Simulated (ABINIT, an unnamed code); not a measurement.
# Mo (Im-3m): electron-phonon coupling, part 4 of 6

Aim: phonons of metallic Mo (Im-3m) and how strongly they couple to the electrons.

ABINIT 10.8.3; DFT PBE, scalar-relativistic, plane waves, PseudoDojo norm-conserving pseudopotentials.

So far. Step 7 (Dispersion): All branches are real along the path. Step 8 (Sums over the zone): At 300 K the heat capacity has reached 93 % of the Dulong-Petit value. The relaxed cell has a = 3.161 Å (conventional setting).

## Step 10: Coupling on the Fermi surface

The double-delta sum over the Fermi surface is done by tetrahedra, which need no width.

eph.abi reads:

```
# electron-phonon driver
optdriver 7
eph_task 1
getwfk_filepath "nscfo_WFK"
getddb_filepath "all_DDB"
getdvdb_filepath "all_DVDB"
ddb_ngqpt 4 4 4
eph_intmeth 2
eph_fsewin 0.15
symdynmat 0
dipdip 0
dipquad 0
quadquad 0
ph_ngqpt 12 12 12
ph_nqshift 1
ph_qshift 0.0 0.0 0.0
ph_intmeth 1
ph_smear 3.0 meV
ph_ndivsm 8
ph_nqpath 6
ph_qpath 
    0.0 0.0 0.0
    0.5 -0.5 0.5
    0.0 0.0 0.5
    0.0 0.0 0.0
    0.25 0.25 0.25
    0.5 -0.5 0.5
prtphdos 0

# basis, mesh and filling
ecut 36.0
ngkpt 24 24 24
nshiftk 1
shiftk 0.0 0.0 0.0
istwfk *1
occopt 7
tsmear 0.01
nband 13
nstep 100
diemac 1000000.0
prtebands 0
prtgsr 0

# cell and atoms
acell 3*1.0 Angstrom
rprim 
    -1.580678951 1.580678951 1.580678951
    1.580678951 -1.580678951 1.580678951
    1.580678951 1.580678951 -1.580678951
ntypat 1
znucl 42
natom 1
typat 1
xred 
    0.0 0.0 0.0
pp_dirpath "./pseudo"
pseudos "Mo.upf"
```

Started as:

```console
$ mrgdv merge all_DVDB dfpt_gammao_POT1 dfpt_qo_DS1_POT1 dfpt_qo_DS1_POT2 dfpt_qo_DS2_POT1 dfpt_qo_DS2_POT2 dfpt_qo_DS3_POT1 dfpt_qo_DS3_POT3 dfpt_qo_DS4_POT1 dfpt_qo_DS5_POT1 dfpt_qo_DS6_POT1 dfpt_qo_DS6_POT3 dfpt_qo_DS7_POT1
$ OMP_NUM_THREADS=1 mpirun -n 4 abinit eph.abi > eph.log
```

eph.abo, the main output file:

```text
[banners, grids, parts of the stress and lines that vanish by symmetry left out]
- input  file    -> eph.abi
- output file    -> eph.abo
- root for input  files -> ephi
- root for output files -> epho

 Symmetries : space group Im -3 m (#229); Bravais cI (body-center cubic)
================================================================================
 Values of the parameters that define the memory need of the present run
     intxc =       0    ionmov =       0      iscf =       7    lmnmax =       6
     lnmax =       6     mgfft =      30  mpssoang =       3    mqgrid =    3001
     natom =       1  nloc_mem =       1    nspden =       1   nspinor =       1
    nsppol =       1      nsym =      48    n1xccc =    2501    ntypat =       1
    occopt =       7   xclevel =       2
-    mband =          13        mffmem =           1         mkmem =         104
       mpw =        1144          nfft =       27000          nkpt =         413
================================================================================
================================================================================

--------------------------------------------------------------------------------
------------- Echo of variables that govern the present computation ------------
--------------------------------------------------------------------------------
-
- outvars: echo of selected default values
-   iomode0 =  0 , fftalg0 =312 , wfoptalg0 =  0
-
- outvars: echo of global parameters not present in the input file
-  max_nthreads =    1
-
 -outvars: echo values of preprocessed input variables --------
            acell      1.8897261259E+00  1.8897261259E+00  1.8897261259E+00 Bohr
              amu      9.59400000E+01
        ddb_ngqpt        4    4    4
           dipdip           0
          dipquad           0
             ecut      3.60000000E+01 Hartree
       eph_fsewin      1.50000000E-01 Hartree
-          fftalg         312
           istwfk        1    0    0    0    0    0    0    0    0    0
                         0    0    1    0    0    0    0    0    0    0
                         0    0    0    0    0    0    0    0    0    0
                         0    0    0    0    0    0    0    0    0    0
                         0    0    0    0    0    0    0    0    0    0
                       outvar_i_n : Printing only first  50 k-points.
              ixc     -101130
              kpt      0.00000000E+00  0.00000000E+00  0.00000000E+00
                       4.16666667E-02  0.00000000E+00  0.00000000E+00
                       8.33333333E-02  0.00000000E+00  0.00000000E+00
                       1.25000000E-01  0.00000000E+00  0.00000000E+00
                       [...]
                       outvar_i_n : Printing only first  50 k-points.
         kptrlatt       24    0    0      0   24    0      0    0   24
          kptrlen      1.24169350E+02
P           mkmem         104
            natom           1
            nband          13
            ngfft          30      30      30
             nkpt         413
            nstep         100
             nsym          48
           ntypat           1
              occ      2.000000  2.000000  2.000000  2.000000  2.000000  2.000000
                       2.000000  0.000000  0.000000  0.000000  0.000000  0.000000
                       0.000000
                       2.000000  2.000000  2.000000  2.000000  2.000000  2.000000
                       [...]
                       prtocc : prtvol=0, do not print more k-points.
           occopt           7
        optdriver           7
       ph_intmeth        1
        ph_ndivsm           8
         ph_ngqpt       12   12   12
        ph_nqpath           6
         ph_smear      1.10247967E-04 Hartree
        prtebands           0
           prtgsr           0
         prtphdos           0
         quadquad           0
            rprim     -1.5806789510E+00  1.5806789510E+00  1.5806789510E+00
                       1.5806789510E+00 -1.5806789510E+00  1.5806789510E+00
                       1.5806789510E+00  1.5806789510E+00 -1.5806789510E+00
          spgroup         229
        symdynmat        0
           symrel      1  0  0   0  1  0   0  0  1      -1  0  0   0 -1  0   0  0 -1
                      -1 -1 -1   0  0  1   0  1  0       1  1  1   0  0 -1   0 -1  0
                       0  1  0   1  0  0  -1 -1 -1       0 -1  0  -1  0  0   1  1  1
                       0  0  1  -1 -1 -1   1  0  0       0  0 -1   1  1  1  -1  0  0
                       [...]
            typat      1
              wtk        0.00007    0.00087    0.00087    0.00087    0.00087    0.00087
                         0.00087    0.00087    0.00087    0.00087    0.00087    0.00087
                         0.00043    0.00174    0.00347    0.00347    0.00347    0.00347
                         0.00347    0.00347    0.00347    0.00347    0.00347    0.00347
                       [...]
                       outvars : Printing only first  50 k-points.
            znucl       42.00000

================================================================================

 chkinp: Checking input parameters for consistency.

================================================================================
== DATASET  1 ==================================================================
-   mpi_nproc: 4, omp_nthreads: 1 (-1 if OMP is not activated)

--- !DatasetInfo
iteration_state: {dtset: 1, }
dimensions: {natom: 1, nkpt: 413, mband: 13, nsppol: 1, nspinor: 1, nspden: 1, mpw: 1144, }
cutoff_energies: {ecut:  36.0, pawecutdg:  -1.0, }
electrons: {nelect:   1.40000000E+01, charge:   0.00000000E+00, occopt:   7.00000000E+00, tsmear:   1.00000000E-02, }
meta: {optdriver: 7, eph_task: 1, }
...

 mkfilename: getwfk from: nscfo_WFK

 mkfilename: getddb from: all_DDB

 mkfilename: getdvdb from: all_DVDB

- Reading GS states from WFK file: nscfo_WFK
- Reading DDB from file: all_DDB
- Reading DVDB from file: all_DVDB

  ==== Info on the Cryst% object ====
 Real(R)+Recip(G) space primitive vectors, cartesian coordinates (Bohr,Bohr^-1):
 R(1)= -2.9870503  2.9870503  2.9870503  G(1)=  0.0000000  0.1673892  0.1673892
 R(2)=  2.9870503 -2.9870503  2.9870503  G(2)=  0.1673892  0.0000000  0.1673892
 R(3)=  2.9870503  2.9870503 -2.9870503  G(3)=  0.1673892  0.1673892  0.0000000
 Unit cell volume ucvol=  1.0660746E+02 bohr^3
 Angles (23,13,12)=  1.09471221E+02  1.09471221E+02  1.09471221E+02 degrees
 Time-reversal symmetry is present
 Reduced atomic positions [iatom, xred, symbol]:
    1)    0.0000000  0.0000000  0.0000000  Mo

 DDB file with 8 blocks has been read.
- Cannot find dielectric tensor and Born effective charges in DDB file: all_DDB
 Values initialized with zeros.
- Cannot find quadrupole tensor in DDB file: all_DDB
 Values initialized with zeros.
       Homogeneous q point set in the B.Z.
 Grid q points  :       64
  1)   0.00000000E+00  0.00000000E+00  0.00000000E+00
  2)   2.50000000E-01  0.00000000E+00  0.00000000E+00
  3)   5.00000000E-01  0.00000000E+00  0.00000000E+00
  4)  -2.50000000E-01  0.00000000E+00  0.00000000E+00
  5)   0.00000000E+00  2.50000000E-01  0.00000000E+00
  6)   2.50000000E-01  2.50000000E-01  0.00000000E+00
  7)   5.00000000E-01  2.50000000E-01  0.00000000E+00
  8)  -2.50000000E-01  2.50000000E-01  0.00000000E+00
  9)   0.00000000E+00  5.00000000E-01  0.00000000E+00
 10)   2.50000000E-01  5.00000000E-01  0.00000000E+00
 11)   5.00000000E-01  5.00000000E-01  0.00000000E+00
 12)  -2.50000000E-01  5.00000000E-01  0.00000000E+00
 13)   0.00000000E+00 -2.50000000E-01  0.00000000E+00
 14)   2.50000000E-01 -2.50000000E-01  0.00000000E+00
[...]
58)   2.50000000E-01  5.00000000E-01 -2.50000000E-01
 59)   5.00000000E-01  5.00000000E-01 -2.50000000E-01
 60)  -2.50000000E-01  5.00000000E-01 -2.50000000E-01
 61)   0.00000000E+00 -2.50000000E-01 -2.50000000E-01
 62)   2.50000000E-01 -2.50000000E-01 -2.50000000E-01
 63)   5.00000000E-01 -2.50000000E-01 -2.50000000E-01
 64)  -2.50000000E-01 -2.50000000E-01 -2.50000000E-01

 The interatomic forces have been obtained

--- Pseudopotential description ------------------------------------------------
- pspini: atom type   1  psp file is ./pseudo/Mo.upf

   2.23397132E+02                                ecore*ucvol(ha*bohr**3)
--------------------------------------------------------------------------------

 Linear tetrahedron method.
 Mesh step:  10.0 (meV) with npts: 9031
 From emin: -48.7 to emax:  41.6 (eV)
 Number of k-points in the IBZ: 413
 Fermi level:   1.70588444E+01 (eV)
 Total electron DOS at Fermi level in states/eV:   5.97352347E-01
 Total number of electrons at eF:   14.0

- Writing electron DOS to file: epho_EDOS

 ==== Fermi surface info ====
 FS integration done with tetrahedron method
 Total number of k-points in the full mesh: 13824
 For spin: 1
    Number of BZ k-points close to the Fermi surface: 13824 [100.0 %]
    Maximum number of bands crossing the Fermi level: 6
    min band: 5
    Max band: 10

 q-point =    0.000000E+00    0.000000E+00    0.000000E+00
 Mode number    Frequency (Ha)  Linewidth (Ha)  Lambda(q,n)
    1        0.000000E+00    0.000000E+00    0.000000E+00
    2        0.000000E+00    0.000000E+00    0.000000E+00
    3        0.000000E+00    0.000000E+00    0.000000E+00

 q-point =    2.500000E-01    0.000000E+00    0.000000E+00
 Mode number    Frequency (Ha)  Linewidth (Ha)  Lambda(q,n)
    1        5.193727E-04    1.132925E-06    8.224541E-02
    2        6.053822E-04    1.082093E-06    5.781949E-02
    3        8.899614E-04    6.166001E-06    1.524509E-01

 q-point =    5.000000E-01    0.000000E+00    0.000000E+00
 Mode number    Frequency (Ha)  Linewidth (Ha)  Lambda(q,n)
    1        6.811729E-04    7.425839E-06    3.134005E-01
    2        9.032988E-04    1.454878E-06    3.491665E-02
    3        1.199502E-03    2.465895E-05    3.356149E-01

 q-point =    2.500000E-01    2.500000E-01    0.000000E+00
 Mode number    Frequency (Ha)  Linewidth (Ha)  Lambda(q,n)
    1        8.455765E-04    3.889937E-06    1.065383E-01
    2        9.056113E-04    2.892709E-06    6.907008E-02
    3        1.070788E-03    3.459622E-06    5.908686E-02

 q-point =    2.500000E-01    2.500000E-01    2.500000E-01
 Mode number    Frequency (Ha)  Linewidth (Ha)  Lambda(q,n)
    1        9.614355E-04    1.241363E-05    2.629829E-01
    2        9.614355E-04    1.241265E-05    2.629620E-01
[...]
q-point =   -2.500000E-01    2.500000E-01    2.500000E-01
 Mode number    Frequency (Ha)  Linewidth (Ha)  Lambda(q,n)
[...]
3        1.097776E-03    1.009640E-05    1.640621E-01

 q-point =    5.000000E-01    5.000000E-01    2.500000E-01
 Mode number    Frequency (Ha)  Linewidth (Ha)  Lambda(q,n)
    1        7.965452E-04    1.269365E-05    3.917731E-01
    2        1.008174E-03    6.585163E-06    1.268715E-01
    3        1.068160E-03    7.227484E-06    1.240461E-01

 q-point =    5.000000E-01    5.000000E-01    5.000000E-01
 Mode number    Frequency (Ha)  Linewidth (Ha)  Lambda(q,n)
    1        8.640517E-04    1.036689E-05    2.719180E-01
    2        8.640517E-04    1.036735E-05    2.719300E-01
    3        8.640517E-04    8.722314E-06    2.287816E-01

 lambda=   0.4086

== END DATASET(S) ==============================================================
================================================================================

 -outvars: echo values of variables after computation
            acell      1.8897261259E+00  1.8897261259E+00  1.8897261259E+00 Bohr
           etotal      0.0000000000E+00
            fcart      0.0000000000E+00  0.0000000000E+00  0.0000000000E+00
           strten      0.0000000000E+00  0.0000000000E+00  0.0000000000E+00
================================================================================
```

This step gave:

```
electron-phonon coupling constant                   : 0.4086
density of states at the Fermi level                : 0.5974 states/eV/cell
logarithmic mean frequency weighted by the coupling : 272.4 K
```

Couplings of single modes at the solved wavevectors; frequencies and widths converted from Hartree. Mode couplings:

| q (fractions) | mode | frequency (cm⁻¹) | lambda | linewidth (GHz) |
| --- | --- | --- | --- | --- |
| 0.25 0 0 | 1 | 114 | 0.0822 | 7.45 |
| 0.25 0 0 | 2 | 132.9 | 0.0578 | 7.12 |
| 0.25 0 0 | 3 | 195.3 | 0.1525 | 40.57 |
| 0.5 0 0 | 1 | 149.5 | 0.3134 | 48.86 |
| 0.5 0 0 | 2 | 198.3 | 0.0349 | 9.57 |
| 0.5 0 0 | 3 | 263.3 | 0.3356 | 162.2 |
| 0.25 0.25 0 | 1 | 185.6 | 0.1065 | 25.59 |
| 0.25 0.25 0 | 2 | 198.8 | 0.0691 | 19.03 |
| 0.25 0.25 0 | 3 | 235 | 0.0591 | 22.76 |
| 0.25 0.25 0.25 | 1 | 211 | 0.263 | 81.68 |
| 0.25 0.25 0.25 | 2 | 211 | 0.263 | 81.67 |
| 0.25 0.25 0.25 | 3 | 211 | 0.2627 | 81.58 |
| -0.25 0.25 0.25 | 1 | 146.9 | 0.1547 | 23.28 |
| -0.25 0.25 0.25 | 2 | 146.9 | 0.1547 | 23.28 |
| -0.25 0.25 0.25 | 3 | 240.9 | 0.1641 | 66.43 |
| 0.5 0.5 0.25 | 1 | 174.8 | 0.3918 | 83.52 |
| 0.5 0.5 0.25 | 2 | 221.3 | 0.1269 | 43.33 |
| 0.5 0.5 0.25 | 3 | 234.4 | 0.124 | 47.55 |
| 0.5 0.5 0.5 | 1 | 189.6 | 0.2719 | 68.21 |
| 0.5 0.5 0.5 | 2 | 189.6 | 0.2719 | 68.21 |
| 0.5 0.5 0.5 | 3 | 189.6 | 0.2288 | 57.39 |

ω_log is not in the output file: it is worked out here from the mode couplings with the weights of the stars. The run also writes an interpolated α²F; it is smeared by 3 meV, which distorts soft spectra, and is not used here.

λ sums to 0.41 on the q mesh, where the acoustic modes at Γ count as zero; the strongest single coupling, 0.39, is that of mode 1 at q = (0.5 0.5 0.25) (the Gaussian sums give totals of 0.49 and 0.56).

(Continued in part 5 of 6.)

[Host names and launcher messages were left out of these logs when they were recorded.]

[Logs are printed without paths, hosts, clocks, repeated set-up lines and the standing remarks that a program may print on its own settings, such as how far it seeks lower states.]

[Hosts, paths, dates, database ids (printed as entryN), source tags and the programs' standing remarks are cut or masked in the printed files.]
